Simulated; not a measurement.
## What other settings do to the phonons of CdS (Fm-3m)

Which inputs matter for the phonons of CdS (Fm-3m), and which break the run?

Calculated with an electronic-structure code; DFT LDA, scalar-relativistic, plane waves, PAW; PAW set soft_1.

## Step 1: The starting structure

Symmetry: Fm-3m, No. 225, cubic system. The conventional cell has a = 5.340 Å, b = 5.340 Å, c = 5.340 Å, α = 90.00°, β = 90.00°, γ = 90.00°. Nearest to Cd lie 6 S at 2.67 Å. Nearest to S lie 6 Cd at 2.67 Å. Farther neighbours and most contacts between anions are not listed.

## Step 2: Zone-centre response

The cell comes from relaxations at this level that are not shown. The zone centre comes first: it holds the modes that light can see, as far as symmetry allows. No field response is asked, since the mesh shows no gap.

The input, input.yaml:

```yaml
crystal:
  lattice:
    - [0.0, 2.6698506594, 2.6698506594]
    - [2.6698506594, 0.0, 2.6698506594]
    - [2.6698506594, 2.6698506594, 0.0]
  atoms:
    - { symbol: Cd, position: [0.0, 0.0, 0.0] }
    - { symbol: S, position: [0.5, 0.5, 0.5] }
kpoints:
  mp_grid: { grid: [16, 16, 16] }
hamiltonian:
  xc: lda
  pseudopotentials: { kind: paw, paw: { folder: soft_1 }, xc_functional: pbe }
scf:
  occupations: { method: methfessel_paxton, width: 0.2 }
output:
  eigenvalues: true
phonons:
  method: dfpt
```

Command:

```console
$ dft run input.yaml --threads 4 --pin off --max-ram 10240MiB --backend cpu --events-out ev --progress --plain --runs-dir out
```

Numbers of over 12 decimals in the logs are rounded to 6 here.

The log of the run:

```text
Engine: dft, aarch64-unknown-linux-gnu
Pseudopotentials: kind: paw
Pseudopotential: Cd, paw, valence charge 20, recommended cutoff 420 eV (normal), soft_1/Cd.paw
Pseudopotential: S, paw, valence charge 6, recommended cutoff 420 eV (normal), soft_1/S.paw
Functional definition: SPW92
  exchange = slater_x
  correlation = pw_c
Crystal: 2 atoms, lattice volume = 38.062 Å³
Basis set: ecut = 420 eV, 725 PW (Γ), exchange–correlation on 54×54×54 points (8 copies of the dense FFT grid, shifted against one another)
Bands: 17, of which v1, the nominal top of the filled ones, is band 13 counted from 1 (12 counted from 0)
Symmetry: 48 space group operations
k-points: 349 of 4096 (irreducible under 8 space group operations, time reversal used)
Non-local potential: Cd, projectors of the file, l = 0: 3, l = 1: 2, l = 2: 2, l = 3: 1
Non-local potential: S, projectors of the file, l = 0: 2, l = 1: 2, l = 2: 1
PAW form: soft (Blöchl's): semilocal exchange-correlation on the pseudo side does not see the compensation charge
PAW frozen core: Cd, regenerated for the run's functional, and the local potential with it (the file was generated under x = pbe(κ = 0.804, μ = 0.219515), c = pbe(β = 0.066725))
PAW frozen core: S, regenerated for the run's functional, and the local potential with it (the file was generated under x = pbe(κ = 0.804, μ = 0.219515), c = pbe(β = 0.066725))
PAW one-centre angular grid: Cd, 590 points (default); XC on 64 Gauss nodes
PAW one-centre angular grid: S, 110 points (default); XC on 64 Gauss nodes
Initial density: superposition of atomic densities (chi_scale 0.1, normalization cell, long waves kept (reshape's long-wave potential 0.00 eV rms))
Initial wavefunctions: pseudopotential atomic-orbital guess
Functional: x = slater, c = lda
SCF iter   1: F=—  HF=-8988.607521 eV  |F-HF|=—  |Δ(HF+E_count)|=         —  Δρ=2.45e-2  dr2=1.71e-1  ethr=3.10e-3  ⟨swp⟩=6.4  Hψ=30418  notcnv=0
preconditioner: auto → none  [insulator: Δε(μ)=0.223 eV  Ē_g=12.801 eV  σ=0.200 eV  W_gap=0.78  n_scr=14 (ndim 8)  ℏωp=25.5 eV  f_vac=0.000  D(μ)=0.16/eV (n_scr^D=0)  ε∞_Penn≈5.0]
SCF iter   2: F=—  HF=-8988.558284 eV  |F-HF|=—  |Δ(HF+E_count)|=   4.92e-2  S|Δr|=    0.00e0  Δρ=9.67e-3  dr2=1.54e-2  ethr=6.57e-4  ⟨swp⟩=2.7  Hψ=12076  notcnv=0
SCF iter   3: F=—  HF=-8988.557215 eV  |F-HF|=—  |Δ(HF+E_count)|=   1.07e-3  S|Δr|=    0.00e0  Δρ=3.85e-3  dr2=2.43e-3  ethr=5.93e-5  ⟨swp⟩=1.0  Hψ=5952  notcnv=0
SCF iter   4: F=—  HF=-8988.557148 eV  |F-HF|=—  |Δ(HF+E_count)|=   6.77e-5  S|Δr|=    0.00e0  Δρ=2.04e-4  dr2=1.45e-5  ethr=9.36e-6  ⟨swp⟩=1.5  Hψ=6180  notcnv=0
SCF iter   5: F=—  HF=-8988.557130 eV  |F-HF|=—  |Δ(HF+E_count)|=   1.75e-5  S|Δr|=    0.00e0  Δρ=1.24e-4  dr2=4.32e-6  ethr=5.57e-8  ⟨swp⟩=3.1  Hψ=12694  notcnv=0
SCF iter   6: F=—  HF=-8988.557135 eV  |F-HF|=—  |Δ(HF+E_count)|=   5.20e-6  S|Δr|=    0.00e0  Δρ=5.27e-5  dr2=7.49e-7  ethr=1.66e-8  ⟨swp⟩=2.1  Hψ=8745  notcnv=0
SCF iter   7: F=—  HF=-8988.557133 eV  |F-HF|=—  |Δ(HF+E_count)|=   2.61e-6  S|Δr|=    0.00e0  Δρ=1.28e-5  dr2=4.34e-8  ethr=2.88e-9  ⟨swp⟩=2.4  Hψ=9587  notcnv=0
SCF iter   8: F=—  HF=-8988.557133 eV  |F-HF|=—  |Δ(HF+E_count)|=   1.14e-8  S|Δr|=    0.00e0  Δρ=1.41e-6  dr2=5.03e-10  ethr=1.67e-10  ⟨swp⟩=2.0  Hψ=8768  notcnv=0
SCF iter   9: F=-8988.557133 eV  HF=-8988.557133 eV  |F-HF|=0.00e0  |Δ(HF+E_count)|=  1.40e-10  S|Δr|=    0.00e0  Δρ=9.76e-8  dr2=2.84e-12  ethr=1.00e-12  ⟨swp⟩=5.1  Hψ=31399  notcnv=0
SCF 1 converged in 9 iterations: F = -8988.557133 eV  dr2 = 2.84e-12
  greatest PAW one-centre occupation: 1.001 electrons in one spin orbital (limit 2), on the Cd atom at site 0 (counted from 0), in its partial waves of l = 0
DFPT response loops at Γ: preconditioner auto → Kerker (q_TF=auto, 2.560 Å⁻¹) (partly filled bands, converged f_vac=0.000); β = 1.00, the filter's whole step (`scf.mixing.beta` (0.50) is not read by the response loops under this deck's `scf.mixing.preconditioner`; to damp them name `kerker` or `kerker_dos`, under which they read `scf.mixing.beta`, and type it under 1.00, their step now; both keys bind the ground state too); Broyden in place of MSR1
SCF converged after 9 iterations
Stability not checked: this state was not tested for a lower state beside it, because cold or Methfessel-Paxton smearing, or corrected tetrahedra, fill the levels in a way that the test cannot read (fill_not_monotonic; see scf.lower_state_search)
Free energy (F): -8988.557133 eV
Harris-Foulkes:  -8988.557133 eV  (|F-HF|=0.00e0)
Internal energy: -8988.559394 eV  (E = F + TS)
E sigma→0 (E₀):  -8988.557698 eV
Entropy (-TS):   0.002261 eV (1.131 meV/atom)
Fermi energy:    10.783940 eV
--- Per-component energies (eV) ---
  E_band       = -418.461444
  E_kinetic    = 548.126797
  E_local      = -3455.558178  (includes V_loc(G=0)·N_el)
  E_nonlocal   = 163.733551
  E_hartree    = 1587.287738
  E_xc         = -244.541917
  E_vxc        = -279.932900  (∫ρ·V_xc dr)
  E_paw        = -4540.518601  (= ΣΔE_a)
  E_vpaw       = -569.406552  (= ΣTr[D̂ρ^β])
  E_aug_tail   = 0.000274  (compensation charges beyond the density's cutoff)
  E_ewald      = -3048.008825
  E_core_change = 0.919767  (= ΣΔE_core)
  E_smearing   = 0.002261  (= −TS)
  E_closure    = 0.000000  (closes the sum)
  Σ components = -8988.557133   (vs F -8988.557133, Δ=0.00e0)
--- Band table (eV; the first three rows and the last of 349) ---
  k-point 0: bands = [... 9 lower, 2.8670, 9.7502, 9.7502, 9.7502, 11.6997, 19.8095, 19.8095, 19.8095]
  k-point 1: bands = [... 9 lower, 2.8761, 9.3399, 9.7825, 9.7825, 12.1061, 19.3277, 19.7807, 19.7807]
  k-point 2: bands = [... 9 lower, 2.9034, 8.5554, 9.8754, 9.8754, 12.8650, 18.5326, 19.4980, 19.4980]
  k-point 348: bands = [... 9 lower, 3.8298, 7.0433, 7.0433, 7.4388, 14.1876, 17.3348, 18.2425, 18.2425]
--- Phonons (Γ-DFPT): 2 representative perturbations + reference, on 349 of 4096 k-points (Σ response iterations 6) ---
  k mesh reduced under 8 symmetry operations, with k and −k counted as one. Each operation leaves every solved perturbation unchanged. A smaller set is not used because it would not reduce the number of displacements times k-points to solve
  ASR residual: 9.761e-5 → 0.000e0 eV/Å²; symmetrization residual: 3.838e-7 eV/Å²
  ASR residual per site (eV/Å²): 3.27e-5 9.76e-5
  Γ frequencies (cm⁻¹): 0.00 0.00 0.00 151.82 151.82 151.82
  non-analytic LO–TO correction: not included (Born effective charges unavailable; polar crystals: no LO–TO splitting at Γ)
```

Run time: 13 s. Hardware: 4 threads of Arm Neoverse V2, shared host; peak memory 0.8 GiB.

In the SCF lines HF is the Harris–Foulkes energy and dr2 the Hartree energy of the density residual, in eV; the loop may stop once dr2 is under the threshold and the program's other checks hold. Hψ counts applications of the Hamiltonian.

This step gave:

```yaml
volume_per_atom: 19.03 Å³
gap_on_the_k_mesh: 0 eV
sum_rule_residual_before_enforcement: 9.76e-5 eV/Å²
point_group: m-3m
highest_optical_mode_at_the_zone_centre_no_lo_to_term: 151.8 cm⁻¹
lowest_optical_zone_centre_mode: 151.8 cm⁻¹
```

Patterns of degenerate modes are one choice out of their space. Modes at Γ, with each element's share of the kinetic energy:

| mode | frequency (cm⁻¹) | symmetry | Cd % | S % |
| --- | --- | --- | --- | --- |
| 1 | 0.0 | acoustic | 78 | 22 |
| 2 | 0.0 | acoustic | 78 | 22 |
| 3 | 0.0 | acoustic | 78 | 22 |
| 4 | 151.8 | T1u | 22 | 78 |
| 5 | 151.8 | T1u | 22 | 78 |
| 6 | 151.8 | T1u | 22 | 78 |

Displacements in mode 4 (151.8 cm⁻¹), the largest set to 1:
```
Cd1  0.00  0.00 -0.29
S2   0.00  0.00  1.00
```

Before it was imposed, the acoustic sum rule was missed by 9.8e-5 eV/Å². Small misses are needed for a sound result but don't prove that mesh and cutoff are converged. The lowest optical mode is real, 152 cm⁻¹.

## Step 3: Phonons on a q mesh

Stability and thermal properties need the whole zone. Linear response on a 4×4×4 q mesh gives force constants as far as a supercell of that size would.

input.yaml, as its differences from that of step 2:

```diff
@@ -19 +19,8 @@
   method: dfpt
+  qmesh: [4, 4, 4]
+  temperatures: { t_max: 1000, t_step: 50 }
+  qpath:
+    path:
+      - [[0.0, 0.0, 0.0], [0.5, 0.0, 0.5], [0.625, 0.25, 0.625]]
+      - [[0.375, 0.375, 0.75], [0.0, 0.0, 0.0], [0.5, 0.5, 0.5], [0.5, 0.25, 0.75], [0.5, 0.0, 0.5]]
+    npoints: 10
```

The log of the run:

```text
[...]
Crystal: 2 atoms, lattice volume = 38.062 Å³
Basis set: ecut = 420 eV, 725 PW (Γ), exchange–correlation on 54×54×54 points (8 copies of the dense FFT grid, shifted against one another)
Bands: 17, of which v1, the nominal top of the filled ones, is band 13 counted from 1 (12 counted from 0)
Symmetry: 48 space group operations
k-points: 145 of 4096
[...]
SCF iter   1: F=—  HF=-8988.607499 eV  |F-HF|=—  |Δ(HF+E_count)|=         —  Δρ=2.45e-2  dr2=1.71e-1  ethr=3.10e-3  ⟨swp⟩=6.3  Hψ=12601  notcnv=0
[...]
SCF iter   9: F=-8988.557133 eV  HF=-8988.557133 eV  |F-HF|=3.64e-12  |Δ(HF+E_count)|=  1.47e-10  S|Δr|=    0.00e0  Δρ=9.89e-8  dr2=2.85e-12  ethr=1.00e-12  ⟨swp⟩=5.1  Hψ=13052  notcnv=0
SCF 1 converged in 9 iterations: F = -8988.557133 eV  dr2 = 2.85e-12
[...]
iter 1 solved again at ethr=2.73e-8 eV; its pass at ethr=3.10e-3 eV (dr2=7.10e-6 eV) is discarded
SCF iter   1: F=—  HF=-8988.557128 eV  |F-HF|=—  |Δ(HF+E_count)|=         —  Δρ=4.06e-7  dr2=2.88e-11  ethr=2.73e-8  ⟨swp⟩=4.4  Hψ=20886  notcnv=0
eigensolver tolerance schedule: the retry pair's looser diagonalisation over-reported the residual by 246149.75 of it (diagonalisation noise at an unbounded share of the residual, at the tolerance the schedule requests for it); recorded, not acted on — ethr = c·dr2/N_el stays at c = 1.0e-1
[...]
SCF iter   2: F=—  HF=-8988.557133 eV  |F-HF|=—  |Δ(HF+E_count)|=   4.98e-6  S|Δr|=    0.00e0  Δρ=4.51e-7  dr2=4.98e-11  ethr=1.00e-12  ⟨swp⟩=4.0  Hψ=6096  notcnv=0
[...]
SCF iter   4: F=-8988.557133 eV  HF=-8988.557133 eV  |F-HF|=5.46e-12  |Δ(HF+E_count)|=  1.82e-12  S|Δr|=    0.00e0  Δρ=1.42e-7  dr2=4.02e-12  ethr=1.00e-12  ⟨swp⟩=2.4  Hψ=5333  notcnv=0
SCF 2 converged in 4 iterations: F = -8988.557133 eV  dr2 = 4.02e-12
phonons: the bands overlap, so this run is a metal and interpolates without the dipole-dipole term. If the crystal is really an insulator or semiconductor, its LO-TO splitting is missing
NSCF: frozen V_eff on 145 k-points
[...]
DFPT response loops at q = (0, 0, 0) (fractional): preconditioner auto → Kerker (q_TF=auto, 2.560 Å⁻¹) (partly filled bands, converged f_vac=0.000); β = 1.00, the filter's whole step (`scf.mixing.beta` (0.50) is not read by the response loops under this deck's `scf.mixing.preconditioner`; to damp them name `kerker` or `kerker_dos`, under which they read `scf.mixing.beta`, and type it under 1.00, their step now; both keys bind the ground state too); Broyden in place of MSR1
[...]
SCF converged after 9 iterations
[...]
Free energy (F): -8988.557133 eV
[...]
Internal energy: -8988.559394 eV  (E = F + TS)
E sigma→0 (E₀):  -8988.557698 eV
Entropy (-TS):   0.002261 eV (1.131 meV/atom)
Fermi energy:    10.783940 eV
[...]
--- Band table (eV; the first three rows and the last of 145) ---
  k-point 0: bands = [... 9 lower, 2.8670, 9.7502, 9.7502, 9.7502, 11.6997, 19.8095, 19.8095, 19.8095]
  k-point 1: bands = [... 9 lower, 2.8761, 9.3399, 9.7825, 9.7825, 12.1061, 19.3277, 19.7807, 19.7807]
  k-point 2: bands = [... 9 lower, 2.9034, 8.5554, 9.8754, 9.8754, 12.8650, 18.5326, 19.4980, 19.4980]
  k-point 144: bands = [... 9 lower, 3.8298, 7.0433, 7.0433, 7.4388, 14.1876, 17.3348, 18.2425, 18.2425]
--- Phonons (Γ-DFPT): 2 representative perturbations + reference (Σ response iterations 6) ---
  ASR residual: 1.005e-4 → 0.000e0 eV/Å²; symmetrization residual: 6.873e-7 eV/Å²
  ASR residual per site (eV/Å²): 3.26e-5 1.01e-4
  Γ frequencies (cm⁻¹): 0.00 0.00 0.00 151.82 151.82 151.82
--- Phonons (arbitrary-q DFPT): 8 irreducible q on the 4×4×4 mesh ---
  q = [0.0000, 0.0000, 0.0000] (star 1, of the zone-centre solve; hermiticity 6.50e-7, symmetrization 6.58e-12): -0.00 -0.00 0.00 151.82 151.82 151.82
  q = [0.0000, 0.0000, 0.2500] (star 8, 2 solved perturbations on 2176 of 4096 k-point pairs; hermiticity 8.88e-7, symmetrization 2.49e-12): 62.20 62.20 113.43 132.51 132.51 272.37
[...]
q = [0.0000, 0.2500, 0.2500] (star 6, 4 solved perturbations in 3616 linear systems a pass and spin channel, the states on 1160 of 4096 k-point pairs; hermiticity 7.97e-7, symmetrization 7.93e-13): 48.94 48.94 115.60 186.54 186.54 244.24
[...]
sum rule: each row above includes the acoustic sum rule's correction from the zone centre's row sums; it moved no ω² by more than (0.92 cm⁻¹)²
  mesh force constants: q→R imaginary residual 4.71e-18; ASR residual 1.005e-4 → 0.000e0 eV/Å²; symmetrization residual 3.553e-15 eV/Å²
  interpolated dispersion: 62 rows × 6 modes
  density of states and harmonic sums: on the 20×20×20 q-mesh, interpolated from the force constants of a 4×4×4 supercell (no non-analytic term)
  largest difference from the sums on the solved wave vectors: F 2.47e-2 eV, S 3.54e-5 and C_V 1.10e-5 eV/K
  zero-point energy: 0.052696 eV/cell   skipped modes (ω ≤ 0): 22, of them read as no rigid motion or as one in doubt: 19 (4.700e-2 modes/cell left out, lowest -71.71 cm⁻¹)   left out of the sums: 7.90e-3 of the cell's modes: C_V's classical limit lies that fraction below 3 k_B per atom; for a crystal, a wire or a layer, F and S can be off by more, and a phonons.interpolated_qmesh denser along its periods is the remedy for the sampling
```

The job ended after 7.3 min (4 threads; peak memory 5.3 GiB; 28 min of CPU time).

This step gave:

* sum-rule residual before enforcement: 1.01e-4 eV/Å²
* lowest frequency on the path: -71.71 cm⁻¹
* highest frequency on the path or at a solved wavevector: 286.4 cm⁻¹
* lowest mode on the q mesh (acoustic modes at Γ apart): -71.71 cm⁻¹

Frequencies (cm⁻¹) solved at each irreducible wavevector; negative means imaginary. Frequencies by wavevector, by row:

| q in reciprocal lattice units | star | mode 1 | mode 2 | mode 3 | mode 4 | mode 5 | mode 6 |
| --- | --- | --- | --- | --- | --- | --- | --- |
| 0 0 0 | 1 | 0 | 0 | 0 | 151.8 | 151.8 | 151.8 |
| 0 0 0.25 | 8 | 62.2 | 62.2 | 113.4 | 132.5 | 132.5 | 272.4 |
| 0 0 -0.5 | 4 | -71.7 | -71.7 | 94.3 | 94.3 | 157.8 | 277.8 |
| 0 0.25 0.25 | 6 | 48.9 | 48.9 | 115.6 | 186.5 | 186.5 | 244.2 |
| 0 0.25 -0.5 | 24 | 73.9 | 86.8 | 117 | 163.6 | 196.7 | 266.4 |
| 0 0.25 -0.25 | 12 | 37.4 | 69.5 | 93.7 | 132.8 | 221.2 | 259.8 |
| 0 -0.5 -0.5 | 3 | 56.1 | 56.1 | 85.9 | 208.5 | 208.5 | 263.3 |
| 0.25 -0.5 -0.25 | 6 | 77.2 | 77.2 | 110 | 210.8 | 240.7 | 240.7 |

Symmetry leaves 8 wavevectors to solve. The lowest mode among them, the acoustic zeros apart, lies at q = (0, 0, -0.5) and is imaginary, 71.7i cm⁻¹, so the energy falls along it.

(Continued in part 2 of 2.)

[Logs are printed without paths, hosts, clocks, repeated set-up lines and the standing remarks that a program may print on its own settings, such as how far it seeks lower states.]

[Hosts, paths, dates, database ids (printed as entryN), source tags and the programs' standing remarks are cut or masked in the printed files.]
